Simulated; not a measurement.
# ZnO (P6_3mc): P_O, q = −1, part 2 of 2

One charge state (−1) of a substitutional impurity in ZnO (P6_3mc), run in a cell of 72 host atoms with 1 O taken out and 1 P put in.

Plane-wave PAW DFT, r2SCAN; relaxation and single points of a defect supercell at fixed charge in a uniform background.

So far: The starting structure; Geometry, r2SCAN.

## (3) Single point on the relaxed structure

Level of this step: plane-wave PAW DFT, r2SCAN; single point of a charged defect supercell on the structure relaxed with r2SCAN; PAW set soft_1.

The relaxed structure is kept and the sampling changed to a 2×2×2 shifted mesh. This run also reports how far each state near the gap is spread.

The sampling is now a 2×2×2 shifted mesh.

The input, qm1.point/input.yaml:

```yaml
crystal:
  checkpoint: "../qm1.relax.run"
  host: checkpoint
total_charge: -1
basis:
  ecutwfc: 500
  xc_grid: 2
hamiltonian:
  xc: r2scan
  pseudopotentials: { kind: paw, paw: { folder: soft_1 } }
kpoints:
  mp_grid: { grid: [2, 2, 2], shift: [0.5, 0.5, 0.5] }
scf:
  occupations: { method: fermi_dirac, width: 0.01 }
  max_iter: 60
output:
  forces: true
  eigenvalues: true
  charged_corrections:
    epsilon: [5.3, 5.3, 5.34]
    static_epsilon: [10.07, 10.07, 10.93]
    defect_position: [0.555556, 0.444444, 0.439946]
  eigenstates: { localisation: true }
  populations: true
  band_densities: [{ bands: [v1, v1] }, { bands: [c1, c1] }]
  write_density: true
  write_potential: true
  volumetric_format: npy
  elf: true
checkpoint:
  read: "../qm1.relax.run"
  write: "../qm1.point.run"
  compress: false
  write_wavefunctions: false
  write_every: 100000
```

The run is started by

```bash
$ dft run input.yaml --threads 8 --pin off --max-ram 15073MiB --backend cpu --events-out ev --progress --plain --runs-dir out
```

Numbers of over 12 decimals in the logs are rounded to 6 here.

The log of the run:

```text
[...]
crystal.checkpoint: the structure is that of <dir>, a `relax` run, at its step 7: its result, under r2scan at a charge of -1 e; 72 atoms read, 0 with a starting moment; crystal.structure_sha256 for this input is
[...]
Crystal: 72 atoms, lattice volume = 850.248 Å³
Basis set: ecut = 500 eV, 21561 PW (Γ), exchange–correlation on 144×144×160 points (8 copies of the dense FFT grid, shifted against one another)
Bands: 396, of which v1, the nominal top of the filled ones, is band 324 counted from 1 (323 counted from 0)
Symmetry: 1 space group operations
[...]
k-points: 4 of 8 (time reversal used)
[...]
Stability of the state it starts from, as read at its close in the unpolarized treatment: not read negative (Ritz values of 1 − χ₀K, real part plus size of imaginary part, from 0.95 to 1.5, by its mixing steps under no symmetry)
[...]
SCF iter   8: F=-140397.560472 eV  HF=-140397.560472 eV  |F-HF|=8.24e-9  |Δ(HF+E_count)|=   8.38e-9  Δρ=1.11e-6  dr2=1.48e-8  dr2_τ=3.93e-10  ethr=1.54e-11  ⟨swp⟩=11.5  Hψ=10957  notcnv=0
SCF 1 converged in 8 iterations: F = -140397.560472 eV  dr2 = 1.48e-8
[...]
SCF converged after 8 iterations
Free energy (F): -140397.560472 eV
[...]
Internal energy: -140397.560472 eV  (E = F + TS)
E sigma→0 (E₀):  -140397.560472 eV
Fermi energy:    8.616578 eV
[...]
--- Forces (eV/Å), atoms counted from 1 ---
  atom   1  Zn    -0.00807686     0.00447758     0.00291590
  atom   2  Zn     0.00732333    -0.00667890     0.00413614
  atom   3  O     -0.01847205    -0.02503215    -0.00757097
  [... 23 atoms left out ...]
  atom  27  O     -0.00583771     0.00487470    -0.00560376
  [... 2 atoms left out ...]
  atom  30  Zn    -0.00415092    -0.00653490    -0.00532884
  [... 2 atoms left out ...]
  atom  33  Zn    -0.01643312     0.00251135    -0.01165991
  [... 1 atom left out ...]
  atom  35  P      0.03241563    -0.00551782     0.02112490
  [... 1 atom left out ...]
  atom  37  Zn     0.00230900     0.00299808     0.00484362
  atom  38  Zn    -0.00370514     0.00207078     0.02173906
  [... 20 atoms left out ...]
  atom  59  O     -0.00165308    -0.00174289    -0.01088795
  [... 2 atoms left out ...]
  atom  62  Zn    -0.00935102     0.00302869     0.00137596
  [... 4 atoms left out ...]
  atom  67  O      0.01322363     0.03119296    -0.00837695
  [... 5 atoms left out ...]
  max |Σ_I F_I| component: 1.73e-3 eV/Å
[...]
F Makov-Payne    = n/a  (the rows are of the electrons' constant alone; dft place-levels tells what screens the charge)
[...]
--- Band table (eV) ---
[...]
[... further k-points left out ...]
--- Löwdin populations: 72 sites ---
  site symbol       q [e]
     0     Zn     10.5222
     1     Zn     10.5206
     2      O      7.3227
  [... 23 atoms left out ...]
    26      O      7.3221
  [... 2 atoms left out ...]
    29     Zn     10.5908
  [... 2 atoms left out ...]
    32     Zn     10.5869
  [... 1 atom left out ...]
    34      P      6.6143
  [... 1 atom left out ...]
    36     Zn     10.5269
    37     Zn     10.5906
  [... 20 atoms left out ...]
    58      O      7.3221
  [... 2 atoms left out ...]
    61     Zn     10.5908
  [... 4 atoms left out ...]
    66      O      7.3227
  [... 5 atoms left out ...]
  spilling = 0.009392 (of n_electrons = 648.000000)
--- Band densities, each state counted as filled ---
  window                                       electrons  max residual (eV)  cut levels
  bands: [v1, v1]                               2.000000             1.8e-9           0
  bands: [c1, c1]                               2.000000             9.0e-5           0
```

The job ended after 2 min (8 threads of Arm Neoverse V1, shared host; peak memory 7.6 GiB; 16 min of CPU time).

Under r2SCAN at a 2×2×2 shifted mesh the largest force component on this structure is 0.03 eV/Å.

States next to the filling edge at the first k-point, on the run's own zero (eigenstates.tsv). The participation number counts the atoms that a state is spread over, of 72; bands count from 0.

```
spin  band  energy (eV)  occupation  participation  largest share on  share
both   318        6.602        2.00           52.9               O44   0.04
both   319        6.716        2.00           56.4               O20   0.03
both   320        6.771        2.00           58.4               O52   0.03
both   321        7.694        2.00            6.6               P35   0.35
both   322        7.740        2.00            7.0               P35   0.33
both   323        7.891        2.00            6.5               P35   0.34
both   324        9.804        0.00           69.9               P35   0.02
both   325       10.612        0.00           59.2              Zn50   0.03
both   326       10.732        0.00           57.3               O39   0.03
both   327       10.949        0.00           68.0               O19   0.02
both   328       11.497        0.00           58.1               O52   0.03
```

Under r2SCAN at the first k-point of a 2×2×2 shifted mesh, the highest filled state is spread over 7 of 72 atoms, and the lowest empty one, 1.91 eV above it, is spread over 70 of 72 atoms.

Valence electrons by atom (Löwdin), nearest atoms first, with the excess over far atoms of the same element, which can also hold differences between inequivalent host sites (the log counts sites from 0):

```
atom  distance from the centre (Å)  electrons  excess
 P35                          0.04      6.614       -
Zn62                          2.17     10.591   0.071
Zn30                          2.17     10.591   0.071
Zn38                          2.19     10.591   0.071
Zn33                          2.25     10.587   0.067
Zn37                          3.08     10.527   0.007
 O67                          3.31      7.323  -0.001
  O3                          3.31      7.323  -0.001
```

Smooth density of the highest filled band in the ac plane at fractional y = 0.444, through the centre, with atoms of Zn and O and P within 0.45 Å of it.

Values in units of 1e-2 Å⁻³, 13 rows by 16 columns, each cell a mean:
```
0.0 0.0 0.0 0.2 0.1 0.0 0.0 0.0 0.0 0.0 0.0 0.0 0.0 0.1 0.2 0.0
0.0 0.0 0.0 0.1 0.0 0.0 0.0 0.0 0.0 0.0 0.0 0.0 0.0 0.0 0.1 0.0
0.0 0.0 0.0 0.1 0.0 0.0 0.0 0.0 0.0 0.0 0.0 0.0 0.0 0.0 0.1 0.0
0.0 0.0 0.0 0.2 0.1 0.0 0.0 0.0 0.2 0.2 0.0 0.0 0.0 0.0 0.2 0.0
0.0 0.0 0.0 0.0 0.0 0.0 0.0 0.0 0.0 0.0 0.0 0.0 0.0 0.0 0.0 0.0
0.1 0.1 0.1 0.0 0.0 0.2 0.8 1.1 0.5 0.4 1.1 0.9 0.3 0.0 0.0 0.0
0.3 0.3 1.5 2.4 2.4 0.4 2.5 6.7 4.1 3.5 7.0 2.8 0.6 2.0 2.6 1.7
0.4 0.4 3.0 5.8 5.0 0.3 2.6 8.6 5.4 4.6 9.0 3.0 0.4 4.0 6.0 3.6
0.1 0.1 0.2 0.1 0.1 0.1 0.7 1.8 1.0 0.8 1.8 0.8 0.1 0.1 0.0 0.2
0.0 0.0 0.0 0.2 0.1 0.0 0.1 0.1 1.8 2.4 0.1 0.1 0.0 0.1 0.2 0.0
0.0 0.0 0.0 0.0 0.0 0.0 0.0 0.0 1.7 2.2 0.1 0.0 0.0 0.0 0.0 0.0
0.0 0.0 0.0 0.0 0.0 0.0 0.0 0.0 0.0 0.0 0.0 0.0 0.0 0.0 0.0 0.0
0.0 0.0 0.0 0.0 0.0 0.0 0.0 0.0 0.0 0.0 0.0 0.0 0.0 0.0 0.0 0.0
```
Columns run along a (9.7 Å), rows up along c (10.4 Å). Atoms in or near the plane, at fractional coordinates: Zn at (0.23, 0.25), O at (0.21, 0.44), Zn at (0.22, 0.75), O at (0.22, 0.94), Zn at (0.56, 0.22), P at (0.55, 0.44), Zn at (0.56, 0.74), O at (0.56, 0.93), Zn at (0.89, 0.25), O at (0.90, 0.44), Zn at (0.89, 0.75), O at (0.89, 0.94).

Smooth density of the lowest empty band in the ac plane at fractional y = 0.444, through the centre, with atoms of Zn and O and P within 0.45 Å of it.

Ten steps, logarithmic in the rise over the least value, from '_' (0.01 × 1e-2 Å⁻³) to '@' (3.57 × 1e-2 Å⁻³), each cell a mean:
```
--====::++%%%%**::--====::==##%%**::--====::==##%%##--
::----::**@@@@##----==--::**@@@@%%----====::==%%@@%%==
--==--::--****==::--==--::--**##++::--====::::++**++::
========--::::::----====--::::::::----====----::::::--
==========--::--==------====----======----====------==
==----==--++**------::--======++--==--::::----==**====
::::::----====--::::::::----==++------::::::----==----
::::::--========--::::::------------::::::::--======--
::::::--========--::::::::--------::::::::--========--
--------========----::::::::::::::::::::----========--
--====----::::------::::::----==----::::--------::::--
::----::::====::..::::::==++******++--::::::..--==--..
..::..::**%%%%++..__..--++****++****==::..__--##%%%%==
__..__::##@@%%**::__..--++**++==****==::____==##@@%%++
........--++++--..__..::==********++--..__..::==**++::
::::::::::::::::--::....--==++**++==::..::::--::::::::
------====------==--::::::--------::::::--====------==
--::----==++**==----::::::::==++--::::::--==--++**--==
::::::------==----::::::::::**##==::::::::----====----
::..::::--======--::::::----==++==--::::..::--======--
::::::----====--::....::--==++++++==::::..::--======--
==========--------------======++====----------------==
==++++==--::::::--========--------========----::::::--
==++==--::----::::==++==--::::::::--==++==--::----::::
```
Columns run along a (9.7 Å), rows up along c (10.4 Å). Atoms in or near the plane, at fractional coordinates: Zn at (0.23, 0.25), O at (0.21, 0.44), Zn at (0.22, 0.75), O at (0.22, 0.94), Zn at (0.56, 0.22), P at (0.55, 0.44), Zn at (0.56, 0.74), O at (0.56, 0.93), Zn at (0.89, 0.25), O at (0.90, 0.44), Zn at (0.89, 0.75), O at (0.89, 0.94).

Electrostatic potential energy in the ac plane at fractional y = 0.444, through the centre, with atoms of Zn and O and P within 0.45 Å of it. With pseudopotentials it is smooth inside the atoms' cores, unlike the true potential.

Ten even steps from '_' (-52 eV) to '@' (12 eV), each cell a mean:
```
@@%%%%@@##----++@@@@%%%%@@%%====**@@@@%%%%@@%%==--==%%
@@@@@@@@**--::++@@@@@@@@@@**--::==%%@@@@@@@@##--::==%%
@@@@@@@@@@****%%@@@@@@@@@@%%++==**@@@@@@@@@@@@**++##@@
@@@@@@@@@@%%##%%@@@@@@@@@@@@@@%%@@@@@@@@@@@@@@%%##%%@@
@@@@@@@@**::::==%%@@@@@@@@##++==**%%@@@@@@@@**--::==##
@@@@@@%%--____..**@@@@@@%%==____..**@@@@@@%%==______++
@@@@@@%%==..__--##@@@@@@%%==____..**@@@@@@@@++..__::**
@@@@@@@@%%**++##@@@@@@@@@@##==--++%%@@@@@@@@%%**++**%%
@@@@@@@@@@@@@@@@@@@@@@@@@@@@%%%%@@@@@@@@@@@@@@@@@@@@@@
@@@@@@@@@@@@@@@@@@@@@@@@@@@@@@@@@@@@@@@@@@@@@@@@@@@@@@
@@@@@@@@@@@@@@@@@@@@@@@@@@@@@@@@@@@@@@@@@@@@@@@@@@@@@@
@@%%%%@@@@%%%%@@@@@@@@@@@@%%****##@@@@@@%%@@@@%%%%%%@@
@@%%@@@@**----**@@@@@@@@%%++::::--##@@@@@@@@%%==--==%%
@@@@@@@@**::::++@@@@@@@@%%==::::::**@@@@@@@@%%--::--%%
@@@@@@@@%%****%%@@@@@@@@@@**----++%%@@@@@@@@@@##++##@@
@@@@@@@@@@%%%%%%@@@@@@@@@@@@%%##%%@@@@@@@@@@@@%%%%%%@@
@@@@@@@@##--::==##@@@@@@@@%%****##@@@@@@@@@@**--::==%%
@@@@@@%%==______++@@@@@@@@++..__::##@@@@@@%%--____..**
@@@@@@@@++..__::**@@@@@@%%--____..**@@@@@@%%==____::##
@@@@@@@@%%**++**%%@@@@@@@@**::..--##@@@@@@@@%%**++##@@
@@@@@@@@@@@@@@@@@@@@@@@@@@@@####%%@@@@@@@@@@@@@@@@@@@@
@@@@@@@@@@@@@@@@@@@@@@@@@@@@@@@@@@@@@@@@@@@@@@@@@@@@@@
@@@@@@@@@@@@@@@@@@@@@@@@@@@@@@@@@@@@@@@@@@@@@@@@@@@@@@
%%%%%%@@@@%%%%@@@@@@%%%%@@@@@@@@@@@@@@%%%%@@@@%%%%@@@@
```
Columns run along a (9.7 Å; values clipped at the 3rd and 97th percentile), rows up along c (10.4 Å). Atoms in or near the plane, at fractional coordinates: Zn at (0.23, 0.25), O at (0.21, 0.44), Zn at (0.22, 0.75), O at (0.22, 0.94), Zn at (0.56, 0.22), P at (0.55, 0.44), Zn at (0.56, 0.74), O at (0.56, 0.93), Zn at (0.89, 0.25), O at (0.90, 0.44), Zn at (0.89, 0.75), O at (0.89, 0.94).

From the caveats of place-levels on the r2SCAN run of this state at a 2×2×2 shifted mesh, each cut to its opening words:

- charge −1: its displacements don't fall off away from the defect: farther atoms stand 0.037 Å off the host's places

## (4) What came out

```yaml
charge: −1
total_moment: none, the run has no spin polarisation
energy_gained_in_the_first_finished_relaxation_of_this_state_as_set_up: 3.60 eV, from the randomly displaced start
largest_displacement_from_the_ideal_sites: 0.27 Å
neighbours_of_p35: Zn 2.19, Zn 2.19, Zn 2.19, Zn 2.21, Zn 3.12, O 3.31, O 3.31, O 3.31, O 3.31, O 3.32, O 3.32, O 3.33, O 3.34, O 3.35 Å
correction_by_place_levels_image_charge_and_alignment_r2scan: 0.04 eV
move_of_p35_off_its_site: 0.04 Å
highest_filled_state_at_the_first_k_point: spread over 7 of 72 atoms
lowest_empty_state_at_the_first_k_point: 1.91 eV above it, spread over 70 of 72 atoms
```

**Reading.** At charge −1 the cell relaxes by 3.60 eV from its start (a figure that depends in part on that start) in its first finished relaxation; after the last one (r2SCAN) atoms stand up to 0.27 Å from the ideal sites; at the first k-point the highest filled state is spread over 7 of 72 atoms and the lowest empty one lies 1.91 eV above it. place-levels (r2SCAN) holds charge −1 at 0 μB, and puts (0/−1) at 1.03 eV above the valence top, with a gap of 1.23 eV. The energy fell by 3.604 eV from the randomly displaced start; against the sites as typed, Zn33 ends farthest off, by 0.27 Å, once the mean shift is taken out. Against a neutral run at the same places, place-levels reads the difference in charge as narrow (1.44 Å where it is widest against the cell, wide from 1.46 Å); the carrier so read can be that of either run. Keep in mind: r2SCAN makes the gap too small and tends to spread out bound carriers.

[Logs are printed without paths, hosts, clocks, repeated set-up lines and the standing remarks that a program may print on its own settings, such as how far it seeks lower states.]

[Hosts, paths, dates, database ids (printed as entryN), source tags and the programs' standing remarks are cut or masked in the printed files.]

[A defect's name tells the site on which it was built; relaxed atoms can leave that site.]

[For some hosts the program warned that the k-mesh of the response run may be too coarse for force constants and the static dielectric constant; such warnings are not shown here.]
